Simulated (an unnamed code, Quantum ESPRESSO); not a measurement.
**GdS (Fm-3m): what a setting does to the phonons**

Wanted: convergence of the phonon frequencies of GdS (Fm-3m).

Program: Quantum ESPRESSO 7.5. Level of theory: DFT PBEsol, scalar-relativistic, plane waves, PseudoDojo norm-conserving, 4f in core pseudopotentials. Results are calculated unless marked as measured.

Most raw output is cut from this account.

## (1) The structure

Symmetry: Fm-3m, No. 225, cubic system. The conventional cell has a = 5.591 Å, b = 5.591 Å, c = 5.591 Å, α = 90.00°, β = 90.00°, γ = 90.00°. Nearest to Gd lie 6 S at 2.80 Å. Nearest to S lie 6 Gd at 2.80 Å. Farther neighbours and most contacts between anions are not listed.

As a file:

```
CELL_PARAMETERS angstrom
-2.79560 0.00000 2.79560
0.00000 2.79560 2.79560
-2.79560 2.79560 0.00000
ATOMIC_POSITIONS crystal
Gd 0.00000 0.00000 0.00000
S 0.50000 0.50000 0.50000
```

## (2) A first look

A cheap run with smearing and empty bands tells whether the crystal has a gap, which decides between fixed occupations and smearing later on.

Contents of probe.in:

```
 &control
    calculation='scf',
    prefix='x',
    outdir='./tmp',
    pseudo_dir='./pseudo',
    tprnfor=.true.,
    tstress=.true.,
    verbosity='high',
 /
 &system
    ibrav=2,
    celldm(1)=10.56583066,
    nat=2,
    ntyp=2,
    ecutwfc=44.0,
    input_dft='pbesol',
    occupations='smearing',
    smearing='gaussian',
    degauss=0.01,
 /
 &electrons
    conv_thr=1.0d-07,
    mixing_beta=0.7,
    electron_maxstep=100,
 /
ATOMIC_SPECIES
 Gd    157.2500  Gd.upf
 S      32.0600  S.upf
ATOMIC_POSITIONS crystal
 Gd     0.000000000   0.000000000   0.000000000
 S      0.500000000   0.500000000   0.500000000
K_POINTS automatic
 6 6 6 0 0 0
```

The run is started by

```bash
$ OMP_NUM_THREADS=1 mpirun -n 4 pw.x -nk 4 -in probe.in > probe.out
```

On 4 MPI ranks of Arm Neoverse V2, shared host.

Read from the output:

* volume per atom: 21.85 Å³
* pressure: -4.601 GPa
* gap on the k-mesh: 0 eV

No gap opens on this mesh, so smearing is kept; the start stands at -4.6 GPa.

## (3) Relaxation

Frequencies change by per cents with a per cent of volume, so the structure is first brought to rest at this level of theory.

Contents of relax.in:

```
 &control
    calculation='vc-relax',
    prefix='x',
    outdir='./tmp',
    pseudo_dir='./pseudo',
    tprnfor=.true.,
    tstress=.true.,
    forc_conv_thr=2.0d-05,
    etot_conv_thr=1.0d-07,
    nstep=40,
 /
 &system
    ibrav=2,
    celldm(1)=10.56583066,
    nat=2,
    ntyp=2,
    ecutwfc=44.0,
    input_dft='pbesol',
    occupations='smearing',
    smearing='mv',
    degauss=0.02,
 /
 &electrons
    conv_thr=1.0d-11,
    mixing_beta=0.7,
    electron_maxstep=100,
 /
 &ions
 /
 &cell
    press_conv_thr=0.1,
 /
ATOMIC_SPECIES
 Gd    157.2500  Gd.upf
 S      32.0600  S.upf
ATOMIC_POSITIONS crystal
 Gd     0.000000000   0.000000000   0.000000000
 S      0.500000000   0.500000000   0.500000000
K_POINTS automatic
 10 10 10 0 0 0
```

The run is started by

```bash
$ OMP_NUM_THREADS=1 mpirun -n 4 pw.x -nk 4 -in relax.in > relax.out
```

Relaxation path:

```tsv
step	energy less that of the first step (eV)	largest force (eV/Å)	pressure (GPa)	volume (Å³)
1	0.0000	0.0000	-4.52	43.70
2	-0.0218	0.0000	-2.41	42.70
3	-0.0294	0.0000	0.20	41.61
4	-0.0295	0.0000	-0.01	41.70
5	-0.0295	0.0000	0.00	41.69
6	-0.0273	0.0000	-0.10	41.69
```

```tsv
conventional cell, symmetrised	before	after	change
a (Å)	5.591	5.504	-1.6 %
b (Å)	5.591	5.504	-1.6 %
c (Å)	5.591	5.504	-1.6 %
volume (Å³/atom)	21.85	20.85	-4.6 %
```

Final coordinates:

```xyz
2
Lattice="-2.7522 0.0000 2.7522 0.0000 2.7522 2.7522 -2.7522 2.7522 0.0000" Properties=species:S:1:pos:R:3 pbc="T T T"
Gd    0.0000    0.0000    0.0000
S    -2.7522    2.7522    2.7522
```

The last row of the table of steps is pw.x's closing run on a basis chosen anew for the final cell, so its energy can jump.

This step gave:

- volume per atom: 20.85 Å³
- pressure: -0.09900 GPa

The volume changes by -4.6 % from the cell with which this run began.

## (4) Ground state

Perturbation theory inherits every error of the wavefunctions, so the threshold is set near the limit of the arithmetic. Smearing stays on, as the first look found no gap above 0.3 eV.

Contents of scf.in:

```
 &control
    calculation='scf',
    prefix='x',
    outdir='./tmp',
    pseudo_dir='./pseudo',
    tprnfor=.true.,
    tstress=.true.,
 /
 &system
    ibrav=2,
    celldm(1)=10.40181137,
    nat=2,
    ntyp=2,
    ecutwfc=44.0,
    input_dft='pbesol',
    occupations='smearing',
    smearing='mv',
    degauss=0.02,
 /
 &electrons
    conv_thr=1.0d-12,
    mixing_beta=0.7,
    electron_maxstep=100,
 /
ATOMIC_SPECIES
 Gd    157.2500  Gd.upf
 S      32.0600  S.upf
ATOMIC_POSITIONS crystal
 Gd     0.000000000   0.000000000   0.000000000
 S      0.500000000   0.500000000   0.500000000
K_POINTS automatic
 12 12 12 0 0 0
```

The run is started by

```bash
$ OMP_NUM_THREADS=1 mpirun -n 4 pw.x -nk 4 -in scf.in > scf.out
```

Numbers from this step:

| Property | Result |
| --- | --- |
| pressure | -0.154 GPa |

The cell stands at -0.15 GPa, close enough for phonons.

## (5) Zone-centre response

At q = 0 one unit cell holds all displacements; symmetry groups them into irreducible representations that are solved one by one. With smeared occupations no response to a homogeneous field can be asked.

Contents of ph.in:

```
phonons
 &inputph
    prefix='x',
    outdir='./tmp',
    fildyn='g.dyn',
    tr2_ph=1.0d-18,
    alpha_mix(1)=0.4,
    nmix_ph=8,
 /
0.000000000 0.000000000 0.000000000
```

The run is started by

```bash
$ OMP_NUM_THREADS=1 mpirun -n 4 ph.x -nk 4 -in ph.in > ph.out
```

Numbers from this step:

```
largest acoustic frequency at the zone centre before the sum rule : -6.25 cm⁻¹
highest optical zone-centre mode (no LO-TO term)                  : 281.9 cm⁻¹
lowest optical zone-centre mode                                   : 281.9 cm⁻¹
```

The acoustic modes at Γ come out as far as 6.2 cm⁻¹ from zero, where they should vanish, a small numerical error.

## (6) Zone-centre analysis

A rigid shift of the crystal must cost nothing, but grids and finite bases break this; the acoustic sum rule is imposed before the matrix is diagonalised again.

Contents of dynmat.in:

```
 &input
    fildyn='g.dyn',
    asr='simple',
    fileig='dynmat.eig',
 /
```

The run is started by

```bash
$ dynmat.x -in dynmat.in > dynmat.out
```

Hardware: 1 thread.

This step gave:

| Property | Result |
| --- | --- |
| highest optical zone-centre mode (no LO-TO term) | 282.1 cm⁻¹ |
| lowest optical zone-centre mode | 282.1 cm⁻¹ |

Unit eigenvectors of the mass-weighted matrix after the sum rule; no LO-TO term. The modes at Γ (shares of kinetic energy by element, %):

```tsv
mode	frequency (cm⁻¹)	symmetry	Gd %	S %
1	0.0	acoustic	83	17
2	0.0	acoustic	83	17
3	0.0	acoustic	83	17
4	282.1	T1u	17	83
5	282.1	T1u	17	83
6	282.1	T1u	17	83
```

Displacements in mode 5 (282.1 cm⁻¹), the largest set to 1:
```
Gd1  0.00  0.00 -0.20
S2   0.00  0.00  1.00
```

The rule moves no optical mode by more than 0.3 cm⁻¹.

## (7) Zone-centre response, alpha_mix 0.1

Mixing decides how fast the response converges, and should not change where it ends.

It starts from a fresh copy of the ground state of step 4.

Contents of ph.in:

```
phonons
 &inputph
    prefix='x',
    outdir='./tmp',
    fildyn='s.dyn',
    tr2_ph=1.0d-18,
    alpha_mix(1)=0.1,
    nmix_ph=8,
    niter_ph=60,
 /
0.000000000 0.000000000 0.000000000
```

The run is started by

```bash
$ OMP_NUM_THREADS=1 mpirun -n 4 ph.x -nk 4 -in ph.in > ph.out
```

The highest optical mode lies at 281.9 cm⁻¹; 24 response iterations.

## (8) Linear response at Γ, alpha_mix 0.3

It starts from a fresh copy of the ground state of step 4.

ph.in: that of step 7 with these lines changed.

```diff
@@ -6,3 +6,3 @@
     tr2_ph=1.0d-18,
-    alpha_mix(1)=0.1,
+    alpha_mix(1)=0.3,
     nmix_ph=8,
```

The highest optical mode lies at 281.9 cm⁻¹, +0.0 from the run before; 20 response iterations.

## (9) Zone-centre response, alpha_mix 0.5

It starts from a fresh copy of the ground state of step 4.

ph.in: that of step 8 with these lines changed.

```diff
@@ -6,3 +6,3 @@
     tr2_ph=1.0d-18,
-    alpha_mix(1)=0.3,
+    alpha_mix(1)=0.5,
     nmix_ph=8,
```

Hardware: 4 MPI ranks.

The highest optical mode lies at 281.9 cm⁻¹, +0.0 from the run before; 16 response iterations.

## (10) Linear response at Γ, alpha_mix 0.7

It starts from a fresh copy of the ground state of step 4.

ph.in: that of step 9 with these lines changed.

```diff
@@ -6,3 +6,3 @@
     tr2_ph=1.0d-18,
-    alpha_mix(1)=0.5,
+    alpha_mix(1)=0.7,
     nmix_ph=8,
```

The highest optical mode lies at 281.9 cm⁻¹, +0.0 from the run before; 16 response iterations.

## (11) Zone-centre response, alpha_mix 0.9

It starts from a fresh copy of the ground state of step 4.

ph.in: that of step 10 with these lines changed.

```diff
@@ -6,3 +6,3 @@
     tr2_ph=1.0d-18,
-    alpha_mix(1)=0.7,
+    alpha_mix(1)=0.9,
     nmix_ph=8,
```

Hardware: 4 MPI ranks.

The highest optical mode lies at 281.9 cm⁻¹, +0.0 from the run before; 14 response iterations.

## (12) The series together: alpha_mix

No sum rule. Series, by row:

```tsv
alpha_mix	mode 1 (cm⁻¹)	mode 2 (cm⁻¹)	mode 3 (cm⁻¹)	mode 4 (cm⁻¹)	mode 5 (cm⁻¹)	mode 6 (cm⁻¹)	pressure (GPa)
0.1	-6.26	-6.26	-6.26	281.9	281.9	281.9	-0.15
0.3	-6.25	-6.25	-6.25	281.9	281.9	281.9	-0.15
0.5	-6.24	-6.24	-6.24	281.9	281.9	281.9	-0.15
0.7	-6.25	-6.25	-6.25	281.9	281.9	281.9	-0.15
0.9	-6.24	-6.24	-6.24	281.9	281.9	281.9	-0.15
```

## (13) Self-consistent run for the response, ecutrho 176 Ry

The density cutoff sets the real-space grid. Four times the wave cutoff is exact for the density of norm-conserving files; finer grids help exchange and correlation, core corrections and augmentation charges.

scf.in is that of step 4.

The run is started by

```bash
$ OMP_NUM_THREADS=1 mpirun -n 4 pw.x -nk 4 -in scf.in > scf.out
```

## (14) Linear response at Γ, ecutrho 176 Ry

It starts from a fresh copy of the ground state of step 13.

ph.in: that of step 11 with these lines changed.

```diff
@@ -6,5 +6,4 @@
     tr2_ph=1.0d-18,
-    alpha_mix(1)=0.9,
+    alpha_mix(1)=0.4,
     nmix_ph=8,
-    niter_ph=60,
  /
```

The run is started by

```bash
$ OMP_NUM_THREADS=1 mpirun -n 4 ph.x -nk 4 -in ph.in > ph.out
```

Hardware: 4 MPI ranks.

The highest optical mode lies at 281.9 cm⁻¹.

## (15) Self-consistent run for the response, ecutrho 264 Ry

scf.in: that of step 13 with these lines changed.

```diff
@@ -14,2 +14,3 @@
     ecutwfc=44.0,
+    ecutrho=264.0,
     input_dft='pbesol',
```

The run is started by

```bash
$ OMP_NUM_THREADS=1 mpirun -n 4 pw.x -nk 4 -in scf.in > scf.out
```

## (16) Linear response at Γ, ecutrho 264 Ry

It starts from a fresh copy of the ground state of step 15.

ph.in is that of step 14.

The run is started by

```bash
$ OMP_NUM_THREADS=1 mpirun -n 4 ph.x -nk 4 -in ph.in > ph.out
```

Hardware: 4 MPI ranks.

The highest optical mode lies at 282.0 cm⁻¹, +0.1 from the run before.

## (17) Ground state, ecutrho 352 Ry

scf.in: that of step 15 with these lines changed.

```diff
@@ -14,3 +14,3 @@
     ecutwfc=44.0,
-    ecutrho=264.0,
+    ecutrho=352.0,
     input_dft='pbesol',
```

The run is started by

```bash
$ OMP_NUM_THREADS=1 mpirun -n 4 pw.x -nk 4 -in scf.in > scf.out
```

Hardware: 4 MPI ranks.

## (18) Linear response at Γ, ecutrho 352 Ry

It starts from a fresh copy of the ground state of step 17.

ph.in is that of step 16.

The run is started by

```bash
$ OMP_NUM_THREADS=1 mpirun -n 4 ph.x -nk 4 -in ph.in > ph.out
```

The highest optical mode lies at 282.1 cm⁻¹, +0.1 from the run before.

## (19) Ground state, ecutrho 440 Ry

scf.in: that of step 17 with these lines changed.

```diff
@@ -14,3 +14,3 @@
     ecutwfc=44.0,
-    ecutrho=352.0,
+    ecutrho=440.0,
     input_dft='pbesol',
```

The run is started by

```bash
$ OMP_NUM_THREADS=1 mpirun -n 4 pw.x -nk 4 -in scf.in > scf.out
```

## (20) Zone-centre response, ecutrho 440 Ry

It starts from a fresh copy of the ground state of step 19.

ph.in is that of step 18.

The run is started by

```bash
$ OMP_NUM_THREADS=1 mpirun -n 4 ph.x -nk 4 -in ph.in > ph.out
```

The highest optical mode lies at 282.0 cm⁻¹, -0.1 from the run before.

## (21) Ground state, ecutrho 528 Ry

scf.in: that of step 19 with these lines changed.

```diff
@@ -14,3 +14,3 @@
     ecutwfc=44.0,
-    ecutrho=440.0,
+    ecutrho=528.0,
     input_dft='pbesol',
```

The run is started by

```bash
$ OMP_NUM_THREADS=1 mpirun -n 4 pw.x -nk 4 -in scf.in > scf.out
```

## (22) Linear response at Γ, ecutrho 528 Ry

It starts from a fresh copy of the ground state of step 21.

ph.in is that of step 20.

The run is started by

```bash
$ OMP_NUM_THREADS=1 mpirun -n 4 ph.x -nk 4 -in ph.in > ph.out
```

The highest optical mode lies at 282.1 cm⁻¹, +0.0 from the run before.

## (23) The series together: ecutrho/ecutwfc

No sum rule. Series, by row:

```tsv
ecutrho/ecutwfc	mode 1 (cm⁻¹)	mode 2 (cm⁻¹)	mode 3 (cm⁻¹)	mode 4 (cm⁻¹)	mode 5 (cm⁻¹)	mode 6 (cm⁻¹)	pressure (GPa)
4	-6.25	-6.25	-6.25	281.9	281.9	281.9	-0.15
6	-4.45	-4.45	-4.45	282	282	282	-0.15
8	-2.02	-2.02	-2.02	282.1	282.1	282.1	-0.15
10	-3.11	-3.11	-3.11	282	282	282	-0.15
12	-2.56	-2.56	-2.56	282.1	282.1	282.1	-0.15
```

Shifts of the modes along the series. Table of frequency less that of the tightest run, optical mode 1 by ecutrho/ecutwfc:

```tsv
ecutrho/ecutwfc	frequency less that of the tightest run, optical mode 1 (cm⁻¹)
4.00	-0.18
6.00	-0.07
8.00	0.05
10.00	-0.01
12.00	0
```

The optical modes lie up to 0.2 cm⁻¹ from the reference run of the series, and 0.01 cm⁻¹ in the run next to it. These are the frequencies of ph.x before the sum rule.

## (24) Cross-check with the unnamed code

A second program on the same cell, potentials, cutoff and meshes tests the implementation of the phonon response, not its convergence. Its k mesh is centred on Γ.

This step: DFT PBEsol, scalar-relativistic, plane waves, norm-conserving pseudopotentials, 4f in core (unnamed code).

Contents of input.yaml:

```yaml
crystal:
  lattice:
    - [-2.7522007659, 0.0, 2.7522007659]
    - [0.0, 2.7522007659, 2.7522007659]
    - [-2.7522007659, 2.7522007659, 0.0]
  atoms:
    - { symbol: Gd, position: [0.0, 0.0, 0.0] }
    - { symbol: S, position: [0.5, 0.5, 0.5] }
kpoints:
  mp_grid: { grid: [12, 12, 12] }
hamiltonian:
  xc: pbesol
  pseudopotentials:
    kind: nc
    paw: { Gd: "pseudopotentials/pbe/nc/lanthanide_3plus/Gd.nc.paw" }
    accuracy: standard
scf:
  occupations: { method: cold, width: 0.27211 }
output:
  eigenvalues: true
basis:
  ecutwfc: 598.65
phonons:
  method: dfpt
```

The run is started by

```bash
$ dft run input.yaml --threads 4 --pin off --max-ram 8192MiB --backend cpu --events-out ev --progress --plain --runs-dir out
```

It took 12 s on 4 threads; peak memory 0.68 GiB.

Numbers from this step:

* sum-rule residual before enforcement: 2.81e-5 eV/Å²
* highest optical zone-centre mode (no LO-TO term): 282.2 cm⁻¹
* lowest optical zone-centre mode: 282.2 cm⁻¹

## (25) The two compared: QE PseudoDojo and the unnamed code, PseudoDojo

Worked out from the results:

| Quantity | Value |
| --- | --- |
| root-mean-square difference | 0.08 cm⁻¹ |
| largest difference | 0.08 cm⁻¹ |

Frequencies side by side, by row:

```tsv
q (reciprocal lattice)	mode	QE PseudoDojo (cm⁻¹)	unnamed code, PseudoDojo (cm⁻¹)
0 0 0	1	0	0
0 0 0	2	0	0
0 0 0	3	0	0
0 0 0	4	282.1	282.2
0 0 0	5	282.1	282.2
0 0 0	6	282.1	282.2
```

At the zone centre the largest difference (acoustic modes at Γ apart) is 0.03 % of the highest mode.

## (26) Results

| Item | Value |
| --- | --- |
| space group after relaxation | Fm-3m |
| volume per atom | 20.8 Å³ |
| highest optical zone-centre mode (no LO-TO term) | 282.1 cm⁻¹ |
| imaginary optical modes at the zone centre (no q mesh in this session) | none |
| shift between the two tightest values of ecutrho/ecutwfc | 0.0100 cm⁻¹ |
| largest difference from the unnamed code, PseudoDojo | 0.08 cm⁻¹ |

The step to the tightest ecutrho/ecutwfc moves no mode (acoustic ones at Γ apart) by more than 0.05 cm⁻¹, and from ecutrho/ecutwfc 4 on these modes hold within 1 cm⁻¹ of the tightest run. Over the series in ecutrho/ecutwfc the highest listed mode runs from 281.9 to 282.1 cm⁻¹. Over the series in alpha_mix the highest listed mode runs from 281.9 to 281.9 cm⁻¹. At the PBEsol level the optical modes of GdS (Fm-3m) at the zone centre lie at 282 cm⁻¹. QE PseudoDojo and the unnamed code, PseudoDojo agree to 0.08 cm⁻¹ (0.03 % of the highest mode compared) on all solved modes but the acoustic ones at Γ, without the LO-TO term. These are harmonic frequencies at zero temperature: anharmonic shifts and linewidths and thermal expansion are left out. Spin-orbit coupling is left out, which can matter for the heavy elements here. In a metal the frequencies hang on the k mesh and the smearing, most of all near Kohn anomalies. The runs are without spin polarisation, although the cell has an odd electron count or an open d or f shell, so a magnetic state was not tested. The 4f electrons are frozen in the core as for a trivalent ion, in files made for PBE, so their moments and any magnetic order are left out. The relaxation ran at 44 Ry, under the 52 Ry recommended for these files; the stress of so short a basis can leave the cell about one per cent too small. The unnamed code warns that the cutoff lies 15 % under the one recommended for these files; agreement at one cutoff is not convergence. The structure comes from a database and need not be the phase that is stable at ambient conditions.

[Host names and launcher messages were left out of these logs when they were recorded.]

[Logs are printed without paths, hosts, clocks, repeated set-up lines and the standing remarks that a program may print on its own settings, such as how far it seeks lower states.]

[Hosts, paths, dates, database ids (printed as entryN), source tags and the programs' standing remarks are cut or masked in the printed files.]
